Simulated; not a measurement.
**The hydrogen on a lattice site H_O in Al2O3 (R-3c) at charge +1**

Wanted: the geometry of H_O at charge +1 in Al2O3 (R-3c), and the states that it brings. We take a cell of 80 host atoms with 1 O taken out and 1 H put in.

Program: an electronic-structure code. Level of theory: plane-wave PAW DFT, PBEsol; relaxation and single points of a defect supercell at fixed charge in a uniform background. Results are calculated unless marked as measured.

**1. Starting point**

The cell holds 80 atoms: 32 Al, 47 O and 1 H. Its edges and angles: a = 10.280 Å, b = 10.280 Å, c = 10.280 Å, α = 55.3°, β = 55.3°, γ = 55.3°. It derives from Al2O3 (space group R-3c). Nearest the centre at fractional (0.625, 0.278, 0.472): H49 at 0.00 Å, Al41 at 1.86 Å, Al2 at 1.86 Å, Al54 at 1.97 Å, Al53 at 1.97 Å, O16 at 2.53 Å, O80 at 2.53 Å, O58 at 2.62 Å. The cell carries charge +1.

Known beforehand: the electronic dielectric constant, (3.30, 3.30, 3.26), and the static one, (9.72, 9.72, 11.81), computed on the host (DFPT, PBEsol).

The cell's shortest repeat is 9.5 Å.

**2. Geometry, PBEsol**

Random displacements of about 0.05 Å break the site symmetry at the start, so that the relaxation can reach a distorted minimum if there is one. Forces are taken at one point at (¼, ¼, ¼). The cell holds 1 electron fewer than the neutral one, with a uniform background that keeps it neutral on the whole.

File qp1.relax/input.yaml:

```yaml
crystal:
  lattice:
    - [4.77386743, 2.75619364, 8.67653806]
    - [-4.77386743, 2.75619364, 8.67653806]
    - [0.0, -5.51238729, 8.67653806]
  atoms:
    - { symbol: Al, position: [0.32396044, 0.32396044, 0.32396044] }
    - { symbol: Al, position: [0.42603956, 0.42603956, 0.42603956] }
    - { symbol: Al, position: [0.07396044, 0.07396044, 0.07396044] }
    - { symbol: Al, position: [0.17603956, 0.17603956, 0.17603956] }
    - { symbol: O, position: [0.22207012, 0.02792988, 0.375] }
    - { symbol: O, position: [0.47207012, 0.125, 0.27792988] }
    - { symbol: O, position: [0.02792988, 0.375, 0.22207012] }
    - { symbol: O, position: [0.375, 0.22207012, 0.02792988] }
    - { symbol: O, position: [0.125, 0.27792988, 0.47207012] }
    - { symbol: O, position: [0.27792988, 0.47207012, 0.125] }
    - { symbol: Al, position: [0.32396044, 0.32396044, 0.82396044] }
    - { symbol: Al, position: [0.42603956, 0.42603956, 0.92603956] }
    - { symbol: Al, position: [0.07396044, 0.07396044, 0.57396044] }
    - { symbol: Al, position: [0.17603956, 0.17603956, 0.67603956] }
    - { symbol: O, position: [0.22207012, 0.02792988, 0.875] }
    - { symbol: O, position: [0.47207012, 0.125, 0.77792988] }
    - { symbol: O, position: [0.02792988, 0.375, 0.72207012] }
    - { symbol: O, position: [0.375, 0.22207012, 0.52792988] }
    - { symbol: O, position: [0.125, 0.27792988, 0.97207012] }
    - { symbol: O, position: [0.27792988, 0.47207012, 0.625] }
    - { symbol: Al, position: [0.32396044, 0.82396044, 0.32396044] }
    - { symbol: Al, position: [0.42603956, 0.92603956, 0.42603956] }
    - { symbol: Al, position: [0.07396044, 0.57396044, 0.07396044] }
    - { symbol: Al, position: [0.17603956, 0.67603956, 0.17603956] }
    - { symbol: O, position: [0.22207012, 0.52792988, 0.375] }
    - { symbol: O, position: [0.47207012, 0.625, 0.27792988] }
    - { symbol: O, position: [0.02792988, 0.875, 0.22207012] }
    - { symbol: O, position: [0.375, 0.72207012, 0.02792988] }
    - { symbol: O, position: [0.125, 0.77792988, 0.47207012] }
    - { symbol: O, position: [0.27792988, 0.97207012, 0.125] }
    - { symbol: Al, position: [0.32396044, 0.82396044, 0.82396044] }
    - { symbol: Al, position: [0.42603956, 0.92603956, 0.92603956] }
    - { symbol: Al, position: [0.07396044, 0.57396044, 0.57396044] }
    - { symbol: Al, position: [0.17603956, 0.67603956, 0.67603956] }
    - { symbol: O, position: [0.22207012, 0.52792988, 0.875] }
    - { symbol: O, position: [0.47207012, 0.625, 0.77792988] }
    - { symbol: O, position: [0.02792988, 0.875, 0.72207012] }
    - { symbol: O, position: [0.375, 0.72207012, 0.52792988] }
    - { symbol: O, position: [0.125, 0.77792988, 0.97207012] }
    - { symbol: O, position: [0.27792988, 0.97207012, 0.625] }
    - { symbol: Al, position: [0.82396044, 0.32396044, 0.32396044] }
    - { symbol: Al, position: [0.92603956, 0.42603956, 0.42603956] }
    - { symbol: Al, position: [0.57396044, 0.07396044, 0.07396044] }
    - { symbol: Al, position: [0.67603956, 0.17603956, 0.17603956] }
    - { symbol: O, position: [0.72207012, 0.02792988, 0.375] }
    - { symbol: O, position: [0.97207012, 0.125, 0.27792988] }
    - { symbol: O, position: [0.52792988, 0.375, 0.22207012] }
    - { symbol: O, position: [0.875, 0.22207012, 0.02792988] }
    - { symbol: H, position: [0.625, 0.27792988, 0.47207012] }
    - { symbol: O, position: [0.77792988, 0.47207012, 0.125] }
    - { symbol: Al, position: [0.82396044, 0.32396044, 0.82396044] }
    - { symbol: Al, position: [0.92603956, 0.42603956, 0.92603956] }
    - { symbol: Al, position: [0.57396044, 0.07396044, 0.57396044] }
    - { symbol: Al, position: [0.67603956, 0.17603956, 0.67603956] }
    - { symbol: O, position: [0.72207012, 0.02792988, 0.875] }
    - { symbol: O, position: [0.97207012, 0.125, 0.77792988] }
    - { symbol: O, position: [0.52792988, 0.375, 0.72207012] }
    - { symbol: O, position: [0.875, 0.22207012, 0.52792988] }
    - { symbol: O, position: [0.625, 0.27792988, 0.97207012] }
    - { symbol: O, position: [0.77792988, 0.47207012, 0.625] }
    - { symbol: Al, position: [0.82396044, 0.82396044, 0.32396044] }
    - { symbol: Al, position: [0.92603956, 0.92603956, 0.42603956] }
    - { symbol: Al, position: [0.57396044, 0.57396044, 0.07396044] }
    - { symbol: Al, position: [0.67603956, 0.67603956, 0.17603956] }
    - { symbol: O, position: [0.72207012, 0.52792988, 0.375] }
    - { symbol: O, position: [0.97207012, 0.625, 0.27792988] }
    - { symbol: O, position: [0.52792988, 0.875, 0.22207012] }
    - { symbol: O, position: [0.875, 0.72207012, 0.02792988] }
    - { symbol: O, position: [0.625, 0.77792988, 0.47207012] }
    - { symbol: O, position: [0.77792988, 0.97207012, 0.125] }
    - { symbol: Al, position: [0.82396044, 0.82396044, 0.82396044] }
    - { symbol: Al, position: [0.92603956, 0.92603956, 0.92603956] }
    - { symbol: Al, position: [0.57396044, 0.57396044, 0.57396044] }
    - { symbol: Al, position: [0.67603956, 0.67603956, 0.67603956] }
    - { symbol: O, position: [0.72207012, 0.52792988, 0.875] }
    - { symbol: O, position: [0.97207012, 0.625, 0.77792988] }
    - { symbol: O, position: [0.52792988, 0.875, 0.72207012] }
    - { symbol: O, position: [0.875, 0.72207012, 0.52792988] }
    - { symbol: O, position: [0.625, 0.77792988, 0.97207012] }
    - { symbol: O, position: [0.77792988, 0.97207012, 0.625] }
  host:
    repeats: [2, 2, 2]
    atoms:
      - { symbol: Al, position: [0.64792089, 0.64792089, 0.64792089] }
      - { symbol: Al, position: [0.85207911, 0.85207911, 0.85207911] }
      # ... 8 more atoms of the perfect host
total_charge: 1
basis:
  ecutwfc: 420
  xc_grid: 2
hamiltonian:
  xc: pbesol
kpoints:
  mp_grid: { grid: [1, 1, 1], shift: [0.25, 0.25, 0.25] }
scf:
  occupations: { method: fixed }
  max_iter: 60
output:
  forces: true
  charged_corrections:
    epsilon: [3.3, 3.3, 3.26]
    static_epsilon: [9.72, 9.72, 11.81]
    defect_position: [0.625, 0.278073, 0.471927]
relax:
  f_tol: 0.02
  max_steps: 80
  random_displacement: { amplitude: 0.05, seed: 3379 }
checkpoint:
  write: "../qp1.relax.run"
  compress: false
  write_wavefunctions: true
  write_every: 100000
```

Run with:

```console
dft run input.yaml --threads 8 --pin off --max-ram 22609MiB --backend cpu --events-out ev --progress --plain --runs-dir out
```

Numbers of over 12 decimals in the logs are rounded to 6 here.

The log of the run:

```text
[... repeated set-up lines and file paths are left out, and long positions are rounded to six places ...]
Engine: dft, aarch64-unknown-linux-gnu
Pseudopotentials: kind: paw
Pseudopotential: Al, paw, valence charge 3, recommended cutoff 420 eV (normal), Al.paw
Pseudopotential: O, paw, valence charge 6, recommended cutoff 420 eV (normal), O.paw
Pseudopotential: H, paw, valence charge 1, recommended cutoff 420 eV (normal), H.paw
Functional definition: PBEsol
  exchange = pbesol_x
  correlation = pbesol_c
Crystal: 80 atoms, lattice volume = 684.980 Å³
Basis set: ecut = 420 eV, 13367 PW (Γ), exchange–correlation on 144×144×144 points (8 copies of the dense FFT grid, shifted against one another)
Bands: 269, of which v1, the nominal top of the filled ones, is band 189 counted from 1 (188 counted from 0)
Symmetry: 1 space group operations
k-points: 1
Non-local potential: Al, projectors of the file, l = 0: 2, l = 1: 2, l = 2: 1
Non-local potential: O, projectors of the file, l = 0: 2, l = 1: 2, l = 2: 1
Non-local potential: H, projectors of the file, l = 0: 2, l = 1: 1
PAW form: soft (Blöchl's): semilocal exchange-correlation on the pseudo side does not see the compensation charge
PAW frozen core: Al, regenerated for the run's functional, and the local potential with it (the file was generated under x = pbe(κ = 0.804, μ = 0.219515), c = pbe(β = 0.066725))
PAW frozen core: O, regenerated for the run's functional, and the local potential with it (the file was generated under x = pbe(κ = 0.804, μ = 0.219515), c = pbe(β = 0.066725))
PAW one-centre angular grid: Al, 110 points (default); XC on 64 Gauss nodes
PAW one-centre angular grid: O, 110 points (default); XC on 64 Gauss nodes
PAW one-centre angular grid: H, 110 points (default); XC on 64 Gauss nodes
Initial density: superposition of atomic densities (neutral atoms scaled as one to the charged cell's electrons: chi_scale 0, normalization atom), corrected by the library's trained network
Initial wavefunctions: pseudopotential atomic-orbital guess
Functional: x = pbesol(κ = 0.804, μ = 0.123457), c = pbesol(β = 0.046)
SCF iter   1: F=—  HF=-43290.468543 eV  |F-HF|=—  |Δ(HF+E_count)|=         —  Δρ=9.97e-3  dr2=7.79e-1  ethr=1.77e-3  ⟨swp⟩=4.0  Hψ=855  notcnv=0  defer=77
preconditioner: auto → Resta (q_TF=auto, 2.471 Å⁻¹)  ε∞=3.6  [insulator: Δε(μ)=5.286 eV  Ē_g=17.231 eV  n_scr=174 (ndim 8)  ℏωp=27.6 eV  f_vac=0.000  ε∞_Penn≈3.6]
SCF iter   2: F=—  HF=-43290.242759 eV  |F-HF|=—  |Δ(HF+E_count)|=   2.26e-1  Δρ=2.24e-3  dr2=1.14e-1  ethr=2.06e-4  ⟨swp⟩=2.0  Hψ=386  notcnv=0  defer=78
SCF iter   3: F=—  HF=-43290.212082 eV  |F-HF|=—  |Δ(HF+E_count)|=   3.07e-2  Δρ=1.20e-3  dr2=2.18e-2  ethr=3.00e-5  ⟨swp⟩=3.0  Hψ=339  notcnv=0  defer=78
SCF iter   4: F=—  HF=-43290.205049 eV  |F-HF|=—  |Δ(HF+E_count)|=   7.03e-3  Δρ=4.24e-4  dr2=8.67e-4  ethr=5.78e-6  ⟨swp⟩=3.0  Hψ=423  notcnv=0  defer=78
SCF iter   5: F=—  HF=-43290.205467 eV  |F-HF|=—  |Δ(HF+E_count)|=   4.19e-4  Δρ=2.70e-4  dr2=3.62e-4  ethr=2.29e-7  ⟨swp⟩=2.0  Hψ=384  notcnv=0  defer=78
SCF iter   6: F=-43290.205374 eV  HF=-43290.205373 eV  |F-HF|=1.17e-6  |Δ(HF+E_count)|=   9.48e-5  Δρ=3.21e-5  dr2=4.13e-6  ethr=2.65e-9  ⟨swp⟩=3.0  Hψ=1024  notcnv=0
SCF 1 converged in 6 iterations: F = -43290.205374 eV  dr2 = 4.13e-6
  greatest PAW one-centre occupation: 0.859 electrons in one spin orbital (limit 2), on the O atom at site 15 (counted from 0), in its partial waves of l = 0
relax step   1: F+E_penalty+E_count = -43290.20537375 eV  Δ(F+E_penalty+E_count) = +0.000e0 eV  max|allowed force component| = 2.555e0 eV/Å  Δτ_max = 0.0000 Å  (6 SCF iters, dr2 threshold 1.00e-5 eV, accepted)
[... the SCF cycles and remarks between the steps are left out from here to the last step ...]
relax step   2: F+E_penalty+E_count = -43292.23374751 eV  Δ(F+E_penalty+E_count) = -2.028e0 eV  max|allowed force component| = 1.125e0 eV/Å  Δτ_max = 0.1067 Å  (5 SCF iters, dr2 threshold 1.00e-4 eV, accepted)
relax step   3: F+E_penalty+E_count = -43293.08758133 eV  Δ(F+E_penalty+E_count) = -8.538e-1 eV  max|allowed force component| = 1.248e-1 eV/Å  Δτ_max = 0.0826 Å  (5 SCF iters, dr2 threshold 7.91e-5 eV, accepted)
relax step   4: F+E_penalty+E_count = -43293.09584749 eV  Δ(F+E_penalty+E_count) = -8.266e-3 eV  max|allowed force component| = 3.713e-2 eV/Å  Δτ_max = 0.0129 Å  (5 SCF iters, dr2 threshold 9.74e-7 eV, accepted)
SCF iter   1: F=—  HF=-43293.095951 eV  |F-HF|=—  |Δ(HF+E_count)|=         —  Δρ=2.32e-4  dr2=3.97e-4  ethr=7.42e-7  ⟨swp⟩=4.0  Hψ=525  notcnv=0  defer=78
SCF iter   2: F=—  HF=-43293.095866 eV  |F-HF|=—  |Δ(HF+E_count)|=   8.46e-5  Δρ=1.23e-4  dr2=1.10e-4  ethr=1.05e-7  ⟨swp⟩=1.0  Hψ=277  notcnv=0  defer=77
SCF iter   3: F=—  HF=-43293.095830 eV  |F-HF|=—  |Δ(HF+E_count)|=   3.63e-5  Δρ=4.00e-5  dr2=8.01e-6  ethr=2.91e-8  ⟨swp⟩=2.0  Hψ=334  notcnv=0  defer=75
SCF iter   4: F=—  HF=-43293.096340 eV  |F-HF|=—  |Δ(HF+E_count)|=   5.10e-4  Δρ=8.56e-6  dr2=4.01e-7  ethr=2.12e-9  ⟨swp⟩=2.0  Hψ=381  notcnv=0  defer=75
SCF iter   5: F=-43293.096340 eV  HF=-43293.096340 eV  |F-HF|=1.15e-8  |Δ(HF+E_count)|=   6.20e-8  Δρ=2.09e-6  dr2=2.20e-8  ethr=2.65e-11  ⟨swp⟩=4.0  Hψ=761  notcnv=0
SCF 5 converged in 5 iterations: F = -43293.096340 eV  dr2 = 2.20e-8
relax step   5: F+E_penalty+E_count = -43293.09633965 eV  Δ(F+E_penalty+E_count) = -4.922e-4 eV  max|allowed force component| = 5.536e-3 eV/Å  Δτ_max = 0.0066 Å  (5 SCF iters, accepted)
NSCF: frozen V_eff on 1 k-points
the band table was solved once a step of the walk had ended and its energy, with any forces and stress, was formed, with the checks that follow a solve (1422 applications of the Hamiltonian). They found nothing against the state; [...]
SCF converged after 5 iterations
Free energy (F): -43293.096340 eV
Harris-Foulkes:  -43293.096340 eV  (|F-HF|=1.15e-8)
Internal energy: -43293.096340 eV  (E = F + TS)
E sigma→0 (E₀):  -43293.096340 eV
Fermi energy:    7.382121 eV
--- Per-component energies (eV) ---
  E_band       = 428.100324
  E_kinetic    = 9243.580943
  E_local      = -15811.787202  (includes V_loc(G=0)·N_el)
  E_nonlocal   = 2562.476947
  E_hartree    = 5852.308709
  E_xc         = -4771.020271
  E_vxc        = -5443.716023  (∫ρ·V_xc dr)
  E_paw        = -21740.438037  (= ΣΔE_a)
  E_vpaw       = -1827.191058  (= ΣTr[D̂ρ^β])
  E_aug_tail   = 0.117352  (compensation charges beyond the density's cutoff)
  E_ewald      = -18630.605761
  E_core_change = 2.270981  (= ΣΔE_core)
  E_smearing   = -0.000000  (= −TS)
  E_closure    = 0.000000  (closes the sum)
  E_deformation_potential = 18.481371  (in the stress; not in F)
  Σ components = -43293.096340   (vs F -43293.096340, Δ=0.00e0)
--- Forces (eV/Å), atoms counted from 1 ---
  atom   1  Al    -0.00227363     0.00006091     0.00142295
  atom   2  Al     0.00334225     0.00075281     0.00270911
  [... 13 atoms left out ...]
  atom  16  O      0.00133865    -0.00263147    -0.00075969
  [... 1 atom left out ...]
  atom  18  O      0.00203199    -0.00026978     0.00164892
  [... 22 atoms left out ...]
  atom  41  Al    -0.00224785    -0.00261893    -0.00316438
  [... 7 atoms left out ...]
  atom  49  H     -0.00367518     0.00553586     0.00061811
  [... 3 atoms left out ...]
  atom  53  Al    -0.00270695     0.00236746     0.00444735
  atom  54  Al    -0.00048921     0.00346585    -0.00420112
  [... 3 atoms left out ...]
  atom  58  O     -0.00035360    -0.00178212    -0.00109970
  [... 6 atoms left out ...]
  atom  65  O     -0.00034070    -0.00018868     0.00392529
  [... 14 atoms left out ...]
  atom  80  O      0.00071011    -0.00165848     0.00017002
  max |Σ_I F_I| component: 1.31e-5 eV/Å
--- Charged-cell corrections in eV (Makov–Payne, q = +1.000 e, ε = [9.720, 9.720, 11.810]) ---
  F (periodic)     = -43293.096340  (uncorrected; the corrections below are reported, never added to it)
  E_corr1          = +0.227441  (monopole, q²α_M/2ε̄L, of the cell on which ε is isotropic)
  F Makov-Payne    = -43292.868899  (F + E_corr1; no measured alignment; for a localised charge, not one spread in a band: unchecked)
  no potential alignment in this run, which stands beside a crystal: run the host's input off dft write-host-input, and read the two finished runs by dft place-levels (neither reads a slab, a wire or a sheet, whose cell leaves a vacuum)
--- Band table (eV) ---
  k-point 0: bands = ["-11.5725", "-11.0620", "-10.6639", "-10.6096", [... 261 left out ...] "20.3482", "20.4198", "20.4756", "20.6019"]
--- Relaxed structure (5 steps of the walk, 5 accepted, 0 SCFs on fresh bases) ---
  F+E_penalty+E_count = -43293.09633965 eV   max|allowed force component| = 5.536e-3 eV/Å
  atoms:
    - { symbol: Al, position: [0.322819, 0.323785, 0.322143] }
    - { symbol: Al, position: [0.415229, 0.433780, 0.421841] }
    [... 13 atoms left out ...]
    - { symbol: O, position: [0.475971, 0.128490, 0.769943] }
    [... 1 atom left out ...]
    - { symbol: O, position: [0.377659, 0.223425, 0.527101] }
    [... 22 atoms left out ...]
    - { symbol: Al, position: [0.834400, 0.328685, 0.316744] }
    [... 7 atoms left out ...]
    - { symbol: H, position: [0.624823, 0.289742, 0.460742] }
    [... 3 atoms left out ...]
    - { symbol: Al, position: [0.570068, 0.064344, 0.580034] }
    - { symbol: Al, position: [0.679559, 0.170482, 0.686190] }
    [... 3 atoms left out ...]
    - { symbol: O, position: [0.871963, 0.223421, 0.527101] }
    [... 6 atoms left out ...]
    - { symbol: O, position: [0.722171, 0.526666, 0.374492] }
    [... 14 atoms left out ...]
    - { symbol: O, position: [0.773666, 0.980567, 0.622046] }
```

It took 27 s on 8 threads of Arm Neoverse V2, shared host; peak memory 1.4 GiB; 2.8 min of CPU time.

The steps of the relaxation:

```
step  energy less that of the first step (eV)  largest force component (eV/Å)
   1                                   0.0000                          2.5552
   2                                  -2.0284                          1.1253
   3                                  -2.8822                          0.1248
   4                                  -2.8905                          0.0371
   5                                  -2.8910                          0.0055
```

The atoms that moved most (Å, from the sites as typed, ahead of the random displacement, the mean shift of all atoms taken out):

```
atom      dx      dy      dz  length
Al41   0.032   0.078   0.066   0.107
 Al2  -0.084   0.011  -0.066   0.107
Al54   0.048  -0.065   0.067   0.105
Al53   0.032  -0.074  -0.067   0.105
 H49  -0.052   0.091   0.000   0.105
 O16   0.007   0.061  -0.008   0.062
 O80  -0.056   0.025   0.008   0.062
 O45  -0.037  -0.004   0.037   0.052
```

The largest force component ends at 0.0055 eV/Å, within the tolerance of 0.02 eV/Å. The energy fell by 2.89 eV, counted from the randomly displaced start.

Neighbours of H49 at the end:

```
atom  distance (Å)
 Al2         1.916
Al41         1.916
Al53         2.158
Al54         2.158
 O80         2.560
 O16         2.560
 O18         2.618
 O58         2.618
 O47         2.650
 O65         2.651
```

(Part 1 of 2 ends here.)

[Logs are printed without paths, hosts, clocks, repeated set-up lines and the standing remarks that a program may print on its own settings, such as how far it seeks lower states.]

[Hosts, paths, dates, database ids (printed as entryN), source tags and the programs' standing remarks are cut or masked in the printed files.]

[A defect's name tells the site on which it was built; relaxed atoms can leave that site.]

[For some hosts the program warned that the k-mesh of the response run may be too coarse for force constants and the static dielectric constant; such warnings are not shown here.]
